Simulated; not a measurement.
# Elastic moduli and sound velocities of polycrystalline rhodium from its computed single-crystal constants

A rhodium wire that bends, or a part whose thickness is measured by ultrasound, consists of many small grains. What counts there is the stiffness of the aggregate, while a first-principles calculation gives the constants of one crystal. The way from one to the other is short, but the first attempt below contains an error, which is found and corrected further on.

## Starting values

Rhodium is face-centred cubic, so three elastic constants describe the crystal. They were computed with the density functional PBEsol for ions at rest; the starting structure came from the Crystallography Open Database.

| quantity | symbol | value | unit | origin |
| --- | --- | --- | --- | --- |
| elastic constant C₁₁, ions relaxed, 0 K | C_11 | 473.0 | GPa | computed [1] |
| elastic constant C₁₂, ions relaxed, 0 K | C_12 | 208.1 | GPa | computed [1] |
| elastic constant C₄₄, ions relaxed, 0 K | C_44 | 213.8 | GPa | computed [1] |
| mean atomic mass | M̄ | 102.91 | u | tabulated atomic mass (natural abundance) |
| volume an atom | V_a | 13.498 | Å³ | computed [1] |
| computed cubic lattice constant | a | 3.7796 | Å | computed [1] |

[1] Computed: unnamed code, DFT PBEsol, scalar-relativistic, plane waves, PAW.

Constants: u = 1.6605×10⁻²⁷ kg.

The runs behind the computed values (settings):

| task | program | k mesh | cutoff | occupations | volume an atom (Å³) | gap on the mesh (eV) |
| --- | --- | --- | --- | --- | --- | --- |
| elastic | unnamed code | 56×56×56 | 420 eV | methfessel-paxton 0.25 eV | 13.498 | none |

## Stability and bulk modulus

A crystal is mechanically stable if every small uniform strain costs energy, that is, if ½ C_ij ε_i ε_j is positive for all strains. The matrix C must then have only positive eigenvalues. For a cubic crystal these are C₁₁ + 2C₁₂ (once, a change of volume), C₁₁ − C₁₂ (twice, stretching along the cube axes at constant volume) and C₄₄ (three times, shearing of the cube faces).

C₁₁ − C₁₂ = 473.0 − 208.1 = 264.9 GPa

C₄₄ is positive as well. The first eigenvalue is three times the bulk modulus:

K = (C₁₁ + 2C₁₂)/3 = (473.0 + 2 × 208.1)/3 = 296.4 GPa

All three conditions hold by wide margins, and the crystal is stable against uniform strain. Distortions that alternate from cell to cell are not covered by this test.

Under pressure a cubic grain shrinks equally in all directions, whatever its orientation. Neighbouring grains therefore fit together without extra stress, and K holds for the polycrystal without any averaging.

## Shear modulus, first attempt

Shear does depend on orientation, and only bounds can be given. If all grains undergo the same strain, the average stress gives Voigt's upper bound, G_V. The constant that links shear stress to shear strain is C₄₄, and with equal strain in every grain it should pass unchanged to the aggregate:

G_V = C₄₄ = 213.8 GPa

This can be tested on the crystal itself. If one constant is to describe shear in grains of every orientation, the crystal must respond equally to all shears, which requires 2C₄₄ = C₁₁ − C₁₂. Here

2C₄₄ = 2 × 213.8 GPa ≈ 430 GPa

stands against 264.9 GPa. The condition fails badly, and the value of G_V can't stand.

## The fault and its repair

C₄₄ governs shear along the cube faces only. Randomly oriented grains are sheared along all directions, and the softer resistance (C₁₁ − C₁₂)/2 enters too. Of the five independent strains that conserve volume, two meet this softer modulus and three meet C₄₄. Averaging over all orientations keeps the sum of the five moduli and shares it equally:

G_V = [2 × (C₁₁ − C₁₂)/2 + 3C₄₄]/5 = (C₁₁ − C₁₂ + 3C₄₄)/5

G_V = (473.0 − 208.1 + 3 × 213.8)/5 = 181.3 GPa

The first value was too high by 32.5 GPa. In an isotropic crystal the corrected formula does reduce to C₄₄.

Reuss's lower bound assumes equal stress in all grains. Compliances are then averaged with the same weights, 1/G_R = [2 × 2/(C₁₁ − C₁₂) + 3/C₄₄]/5, or

G_R = 5(C₁₁ − C₁₂)C₄₄/[4C₄₄ + 3(C₁₁ − C₁₂)]

G_R = 5 × 264.9 × 213.8/(4 × 213.8 + 3 × 264.9) = 171.6 GPa

Hill's value is the mean of the bounds, a convention that works well in practice:

G = (181.3 + 171.6)/2 = 176.4 GPa

(The mean falls midway between two last digits; the even one is kept.) The bounds lie about 10 GPa apart, so for the given constants the averaging leaves G uncertain by less than 3 %.

## The remaining properties

The aggregate is isotropic, and K and G fix Young's modulus and Poisson's ratio:

E = 9KG/(3K + G) = 9 × 296.4 × 176.4/(3 × 296.4 + 176.4) = 441.6 GPa

ν = (3K − 2G)/[2(3K + G)] = (3 × 296.4 − 2 × 176.4)/[2 × (3 × 296.4 + 176.4)] = 0.252

The universal anisotropy index is zero for an isotropic crystal. With equal Voigt and Reuss bulk moduli it is

A^U = 5G_V/G_R + 1 − 6 = 5 × 181.3/171.6 − 5 = 0.28

which is a moderate anisotropy.

The density follows from the atomic mass and the volume an atom, with 1 Å³ = 10⁻³⁰ m³:

ρ = 102.91 × 1.6605×10⁻²⁷ kg/(13.498×10⁻³⁰ m³) = 12660 kg/m³

With 1 GPa = 10⁹ Pa, the sound velocities are

v_l = √[(K + 4G/3)/ρ] = √[(296.4 + 4 × 176.4/3) × 10⁹/12660] = 6480 m/s

v_t = √(G/ρ) = √(176.4 × 10⁹/12660) = 3733 m/s

## Comparison with measurement

| quantity | by hand | reference | unit | hand value less reference |
| --- | --- | --- | --- | --- |
| bulk modulus, against measurement (K0 from ultrasound) | 296.4 | 264 (a) | GPa | +32.4 (+12.3 %) |
| computed lattice constant, against measurement (for the size of the functional's volume error) | 3.7796 | 3.803 (b) | Å | −0.023 (−0.6 %) |

(a) Measured: "Thermal equation of state of rhodium characterized by XRD in a resistively heated diamond anvil cell" (2024, PubMed Central 11535440); ultrasound; earlier literature experiment; Literature ultrasound value quoted in a comparison table; probably adiabatic rather than isothermal; temperature not stated; stated uncertainty 0.38 %.

(b) Measured: "Strong-coupling superconductivity of SrIr2 and SrRh2: Phonon engineering of metallic Ir and Rh" (2021, arXiv:2108.03692).

The computed bulk modulus is 12.3 % above the ultrasonic value, far outside the stated uncertainty of that measurement. Most of the excess probably comes from the volume. The computed lattice constant is 0.6 % below the measured one, which makes the volume about 1.8 % too small. By the definition of K, a relative volume change dV/V goes with a pressure change dP = −K dV/V. If K rises with pressure at the rate K′, then

dK/K = −K′ dV/V

For a metal of this kind K′ is roughly 5, so the smaller volume accounts for about 9 % of extra stiffness. This is an argued estimate, not a second calculation. It includes the functional's own volume error and also the expansion of the real crystal by zero-point motion and heat, so the usual thermal softening must not be added in full once more. The remaining 3 % or so is left unexplained; a change of one in K′ would by itself shift the estimate by about 2 %.

The type of measurement does not explain the excess. Ultrasound probably gave the adiabatic modulus, and the isothermal one would be about a per cent lower, which widens the gap.

## How far the other results can be trusted

The measured bulk modulus does not test the shear results, because K depends neither on C₄₄ nor on the difference C₁₁ − C₁₂. The error of the first attempt would have passed this comparison unnoticed.

Shear constants of metals converge slowly with the k mesh and the smearing. The mesh used here is dense, but the smearing of 0.25 eV is fairly wide, and C₄₄ may be off by several per cent. About six tenths of a relative error in C₄₄ reaches G, and half of that reaches v_t: 5 % in C₄₄ means about 3 % in G and 1.5 % in v_t. The compressed volume probably also makes G, E and both velocities too high, though its effect on shear is not worked out here.

The results apply to dense material with random grains. Pores lower the moduli, and the texture of a drawn wire or a plated layer makes them depend on direction.

## A neighbouring quantity

The same relation between modulus, density and velocity holds for a transverse wave travelling along a cube axis of a single crystal, with C₄₄ in place of G. Measuring that velocity, together with the density, would test C₄₄ directly, without any averaging over grains.

Measured cost of this study's runs, whether or not they are used above (PBEsol, Rh, 1 atom, k-mesh 56×56×56, cutoff 420 eV), all on 4 threads of Arm Neoverse V1, shared host:

| run | wall time |
| --- | --- |
| cell relaxation | 65 s |
| elastic constants | 5.7 min |
